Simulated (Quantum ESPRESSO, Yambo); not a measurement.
# MoSe2 (P6_3/mmc): G0W0 with Yambo, start to end, part 2 of 3

Wanted: ground state, empty states, screening and self-energy for MoSe2 (P6_3/mmc).

Quantum ESPRESSO 7.5 and Yambo 5.3.0; PBE and many-body steps on it, plane waves. Known limits of the many-body steps: not at the basis limit; no spin-orbit coupling; coarse k mesh.

So far. Step 2 (Ground state): The gap is indirect, with the least direct gap 0.60 eV higher. Step 3 (Bands along the symmetry lines): The gap is 0.843 eV, as in the run before at this level.

The database entry behind the starting cell has ideal inner coordinates that were not refined, so it need not match the best structure at ambient conditions.

### Step 4. Empty states on the mesh, 3×3×1 mesh, 158 bands

Level of this step: DFT, PBE, plane waves, norm-conserving pseudopotentials (Quantum ESPRESSO).

The sums over transitions need many empty states on a uniform mesh; this step solves for them.

Contents of pw.in:

```
&control
  calculation = 'nscf'
  prefix = 'x'
  outdir = 'o'
  pseudo_dir = 'pseudo'
/
&system
  ibrav = 0
  nat = 6
  ntyp = 2
  ecutwfc = 104.0
  nbnd = 158
  force_symmorphic = .true.
/
&electrons
  conv_thr = 1e-9
  electron_maxstep = 80
  diago_full_acc = .true.
  diago_thr_init = 5e-6
/
ATOMIC_SPECIES
  Mo 95.95 Mo.upf
  Se 78.971 Se.upf
CELL_PARAMETERS angstrom
  3.2880000000 0.0000000000 0.0000000000
  -1.6440000000 2.8474915276 0.0000000000
  0.0000000000 0.0000000000 12.9000000000
ATOMIC_POSITIONS crystal
  Mo 0.3333333333 0.6666666667 0.2500000000
  Mo 0.6666666667 0.3333333333 0.7500000000
  Se 0.3333333333 0.6666666667 0.6202353616
  Se 0.6666666667 0.3333333333 0.1202353616
  Se 0.3333333333 0.6666666667 0.8797646383
  Se 0.6666666667 0.3333333333 0.3797646384
K_POINTS automatic
  3 3 1 0 0 0
```

The run is started by

```bash
$ OMP_NUM_THREADS=1 mpirun -n 8 pw.x -nk 4 -in pw.in > pw.out
```

The log of the run:

```text
[banner, memory and clock lines left out]
Program PWSCF v.7.5 starts

     Atomic positions and unit cell read from directory:
     o/x.save/

     Message from routine setup:
     using ibrav=0 with symmetry is DISCOURAGED, use correct ibrav instead

     Message from routine divide_et_impera:
     suboptimal parallelization: some nodes have no k-points

     bravais-lattice index     =            0
     lattice parameter (alat)  =       6.2134  a.u.
     unit-cell volume          =     815.0431 (a.u.)^3
     number of atoms/cell      =            6
     number of atomic types    =            2
     number of electrons       =       124.00
     number of Kohn-Sham states=          158
     kinetic-energy cutoff     =     104.0000  Ry
     charge density cutoff     =     416.0000  Ry
     Exchange-correlation= PBE
                           (   1   4   3   4   0   0   0)

     celldm(1)=   6.213419  celldm(2)=   0.000000  celldm(3)=   0.000000
     celldm(4)=   0.000000  celldm(5)=   0.000000  celldm(6)=   0.000000

     crystal axes: (cart. coord. in units of alat)
               a(1) = (   1.000000   0.000000   0.000000 )
               a(2) = (  -0.500000   0.866025   0.000000 )
               a(3) = (   0.000000   0.000000   3.923358 )

     reciprocal axes: (cart. coord. in units 2 pi/alat)
               b(1) = (  1.000000  0.577350 -0.000000 )
               b(2) = (  0.000000  1.154701  0.000000 )
               b(3) = (  0.000000 -0.000000  0.254884 )
     Pseudo is Norm-conserving + core correction, Zval = 14.0
     Generated using ONCVPSP code by D. R. Hamann
     Using radial grid of 1640 points,  6 beta functions with:
     Pseudo is Norm-conserving + core correction, Zval = 24.0
     Generated using ONCVPSP code by D. R. Hamann
     Using radial grid of 1214 points,  6 beta functions with:
     Mo               14.00    95.95000     Mo( 1.00)
     Se               24.00    78.97100     Se( 1.00)

     12 Sym. Ops., with inversion, found

   Cartesian axes

     site n.     atom                  positions (alat units)
         1        Mo     tau(   1) = (  -0.0000000   0.5773503   0.9808394  )
         2        Mo     tau(   2) = (   0.5000000   0.2886751   2.9425182  )
         3        Se     tau(   3) = (  -0.0000000   0.5773503   2.4334052  )
         4        Se     tau(   4) = (   0.5000000   0.2886751   0.4717263  )
         5        Se     tau(   5) = (  -0.0000000   0.5773503   3.4516313  )
         6        Se     tau(   6) = (   0.5000000   0.2886751   1.4899525  )

     number of k points=     3
                       cart. coord. in units 2pi/alat
        k(    1) = (   0.0000000   0.0000000   0.0000000), wk =   0.2222222
        k(    2) = (   0.0000000   0.3849002   0.0000000), wk =   1.3333333
        k(    3) = (   0.3333333   0.5773503   0.0000000), wk =   0.4444444

     Dense  grid:   116841 G-vectors     FFT dimensions: (  45,  45, 160)

     The potential is recalculated from file :
     o/x.save/charge-density

     Starting wfcs are   72 randomized atomic wfcs +   86 random wfcs

     Band Structure Calculation

     End of band structure calculation

          k = 0.0000 0.0000 0.0000 ( 14581 PWs)   bands (ev):

  -194.5484-194.5484-194.5484-194.5484-134.0470-134.0470-134.0470-134.0470
  -134.0470-134.0470-134.0470-134.0470-133.9988-133.9988-133.9988-133.9988
   -47.6119 -47.6119 -34.2403 -34.2403 -34.2403 -34.2403 -34.2400 -34.2400
   -34.2400 -34.2400 -34.1989 -34.1989 -34.1986 -34.1986 -34.1980 -34.1980
   -34.1977 -34.1977 -34.1836 -34.1832 -34.1815 -34.1812 -21.7761 -21.7760
[...]
[... 8 further rows ...]
[...]
55.3946  55.3947  56.2839  56.3578  56.3578  56.7718

          k = 0.0000 0.3849 0.0000 ( 14586 PWs)   bands (ev):

  -194.5484-194.5484-194.5484-194.5484-134.0470-134.0470-134.0470-134.0470
  -134.0470-134.0470-134.0470-134.0470-133.9988-133.9988-133.9988-133.9988
[...]
[... 8 further rows ...]
[...]
53.9754  54.0751  54.1793  54.9569  55.0367  55.1498

          k = 0.3333 0.5774 0.0000 ( 14634 PWs)   bands (ev):

  -194.5484-194.5484-194.5484-194.5484-134.0470-134.0470-134.0470-134.0470
  -134.0470-134.0470-134.0470-134.0470-133.9988-133.9988-133.9988-133.9988
[...]
20.2462  20.8327  23.2978  23.2978  23.3542  24.3330  24.3330  24.8719
     [... 8 further rows ...]
    49.5867  49.7268  50.3399  50.3399  51.2833  51.2833  51.5557  51.5557
    51.7128  51.8626  51.8627  52.9155  53.7431  53.9632

     highest occupied, lowest unoccupied level (ev):    13.5667   14.7506

     XML data file, pseudopotentials, collected wavefunctions
```

The job ended after 18 s (8 MPI ranks of Arm Neoverse V2, shared host; peak memory 1.1 GiB; 2 min of CPU time).

Numbers from this step:

* gap: 1.184 eV
* k of the valence top: 0, 0, 0
* k of the conduction bottom: 0.3333, 0.3333, 0
* least direct gap: 1.442 eV
* k points computed: 3
* lowest point of the top converged band, above the valence top: 40.40 eV

On this mesh the gap is 1.184 eV. The earlier step found 0.843 eV, so this mesh misses an edge.

### Step 5. Conversion and set-up

This step: Yambo 5.3.0; conversion and set-up on PBE, plane waves, norm-conserving pseudopotentials.

The states are converted to the many-body program's format and the q mesh is built.

The run is started by

```bash
$ (cd o/x.save; p2y > p2y.log; mv SAVE ../..); yambo > setup.log
```

The log of the run:

```text
 Yambo, version 5.3.0

 [02] CORE Variables Setup
 =========================

  [02.01] Unit cells
  ==================

  Cell kind             :  HCP
  Atoms in the cell     :  Mo  Se
  number of Mo atoms    :  2
  number of Se atoms    :   4

  List of atomic masses
  Mass of Mo    :  95.95000
  Mass of Se    :  78.97100

  List of atomic coordinates    : [cc]
  Mo1       : -0.31067E-09   3.5873       6.0944      order 1
  Mo2       :   3.10671   1.79366  18.28310  order 2
  Se1       : -0.31067E-09   3.5873       15.120      order 3
  Se2       :  3.106710  1.793660  2.931034  order 4
  Se3       : -0.31067E-09   3.5873       21.446      order 5
  Se4       :  3.106710  1.793660  9.257700  order 6

  Alat factors          :   6.21342   5.38098  24.37747 [a.u.]
  Direct lattice volume :  815.0431 [a.u.]
  Direct lattice vectors:  A[ 1 ]  A[ 2 ]  A[ 3 ]
   A[ 1 ]:  1.000000  0.000000  0.000000  [iru]
   6.213419  0.000000  0.000000  [cc]
   A[ 2 ]: -0.500000  1.000000  0.000000  [iru]
  -3.106710  5.380979  0.000000  [cc]
   A[ 3 ]:  0.000000  0.000000  1.000000  [iru]
    0.00000   0.00000  24.37747  [cc]

  Recip. lattice volume :  0.304340 [a.u.]
  Recip. lattice vectors:  B[ 1 ]  B[ 2 ]  B[ 3 ]
   B[ 1 ]:  1.000000  0.500000  0.000000  [iku]
   1.011228  0.583833 -0.000000  [cc]
   B[ 2 ]:  0.000000  1.000000  0.000000  [iku]
   0.000000  1.167666  0.000000  [cc]
   B[ 3 ]:  0.000000  0.000000  1.000000  [iku]
   0.000000 -0.000000  0.257746  [cc]

  [02.02] Symmetries
  ==================

  Inversion symmetry    : yes
  Spatial inversion     : yes
  Inversion index       :   7
  K-space Time-reversal : no
  Magnetic symmetries   : no
  Group table correct   : yes
  Symmetries units      :  [cc]

   [S  1]:   1.0000       0.0000       0.0000     -0.21799E-16   1.0000       0.0000       0.0000       0.0000       1.0000
   [S  2]:   1.0000       0.0000       0.0000     -0.21799E-16  -1.0000       0.0000       0.0000       0.0000      -1.0000
   [S  3]: -0.500000  0.866025  0.000000 -0.866025 -0.500000  0.000000  0.000000  0.000000  1.000000
[...]
[S 11]:  0.500000  0.866025  0.000000  0.866025 -0.500000  0.000000  0.000000  0.000000  1.000000
   [S 12]:  0.500000 -0.866025  0.000000 -0.866025 -0.500000  0.000000  0.000000  0.000000  1.000000

  [02.03] Reciprocal space
  ========================

  nG shells         :   5308
  nG charge         :  116841
  nG WFs            :  17445
  nC WFs            :  14634
  G-vecs. in first 80 shells:  [ Number ]
     1    3    5    7    9   15   27   39   41
    53   55   67   79   81   93   99  111  113
   125  137  149  161  163  169  181  193  205
[...]
799   811   823   835   859   871   877   889
  ...
  Shell energy in first 80 shells:  [ mHa ]
[...]
7473.69      7510.05      7658.74      7763.10      8093.69      8155.41      8180.66      8213.88
  ...

  [02.04] K-grid lattice
  ======================

  Compatible Grid is   : 2D
  Base K vectors       :  K_min[ 1 ]  K_min[ 2 ]  K_min[ 3 ]
  K_min[ 1 ] : -0.83903E-17  0.33333       0.0000     [rlu]
  K_min[ 2 ] :  0.33333     -0.50612E-11   0.0000     [rlu]
  Grid dimensions      :  3  3
  K lattice UC volume  :  0.033816 [a.u.]

  IBZ K-points                                      :  3
  BZ  K-points                                      :   9

  K/Q-points units:
  rlu = crystal or reduced units; cc = cartesian coordinates; iku = interal k-units

  K [1]          [rlu]:  0.000000  0.000000  0.000000
         WF components:  14581
  K [2]          [rlu]:  0.000000  0.333333  0.000000
         WF components:  14586
  K [3]          [rlu]:  0.333333  0.333333  0.000000
         WF components:  14634

  [02.05] Energies & Occupations
  ==============================

  [X] === General ===
  [X] Electronic Temperature                        :  0.000000  0.000000 [eV K]
  [X] Bosonic    Temperature                        :  0.000000  0.000000 [eV K]
  [X] Finite Temperature mode                       : no
  [X] El. density                                   :  0.10267E+25 [cm-3]
  [X] Fermi Level                                   :  13.56666 [eV]

  [X] === Gaps and Widths ===
  [X] Conduction Band Min                           :  1.183936 [eV]
  [X] Valence Band Max                              :  0.000000 [eV]
  [X] Filled Bands                                  :   62
  [X] Empty Bands                                   :   63  158
  [X] Direct Gap                                    :  1.441689 [eV]
  [X] Direct Gap localized at k                     :  3
  [X] Indirect Gap                                  :  1.183936 [eV]
  [X] Indirect Gap between kpts                     :  1  3
  [X] Last valence band width                       :  1.264848 [eV]
  [X] 1st conduction band width                     :  1.309470 [eV]

  E @ K [1]:  [eV]
  -208.1150 -208.1150 -208.1150 -208.1150 -147.6136 -147.6136 -147.6136 -147.6136
[...]
[... 4 further rows ...]
[...]
occ @ K [1]
[...]
[... 4 further rows ...]
[...]
E @ K [2]:  [eV]
[...]
[... 4 further rows ...]
[...]
occ @ K [2]
[...]
[... 4 further rows ...]
[...]
E @ K [3]:  [eV]
[...]
[... 4 further rows ...]
[...]
occ @ K [3]
[...]
[... 4 further rows ...]
   0.000000  0.000000  0.000000  0.000000  0.000000  0.000000  0.000000  0.000000
   0.000000  0.000000  0.000000  0.000000  0.000000  0.000000  0.000000  0.000000

 [03] Transferred momenta grid and indexing
 ==========================================

 IBZ Q-points                                      :  3
 BZ  Q-points                                      :   9

 K/Q-points units:
 rlu = crystal or reduced units; cc = cartesian coordinates; iku = interal k-units

 Q [1]          [rlu]:  0.000000  0.000000  0.000000
 Q [2]          [rlu]: -0.83903E-17  0.33333       0.0000
 Q [3]          [rlu]:  0.333333  0.333333  0.000000

  [03.01] X indexes
  =================

   [03.01.01] Sigma indexes
   ========================

 [06] Game Over & Game summary
```

(Part 2 of 3 ends here.)

[Paths, hosts, dates, memory and timing lines, banners, echoed tables and standing remarks are left out of the program output.]

[Logs are printed without paths, hosts, clocks, repeated set-up lines and the standing remarks that a program may print on its own settings, such as how far it seeks lower states.]

[Runs of the session that timed out or met a known fault of the program may be left out.]

[Hosts, paths, dates, database ids (printed as entryN), source tags and the programs' standing remarks are cut or masked in the printed files.]
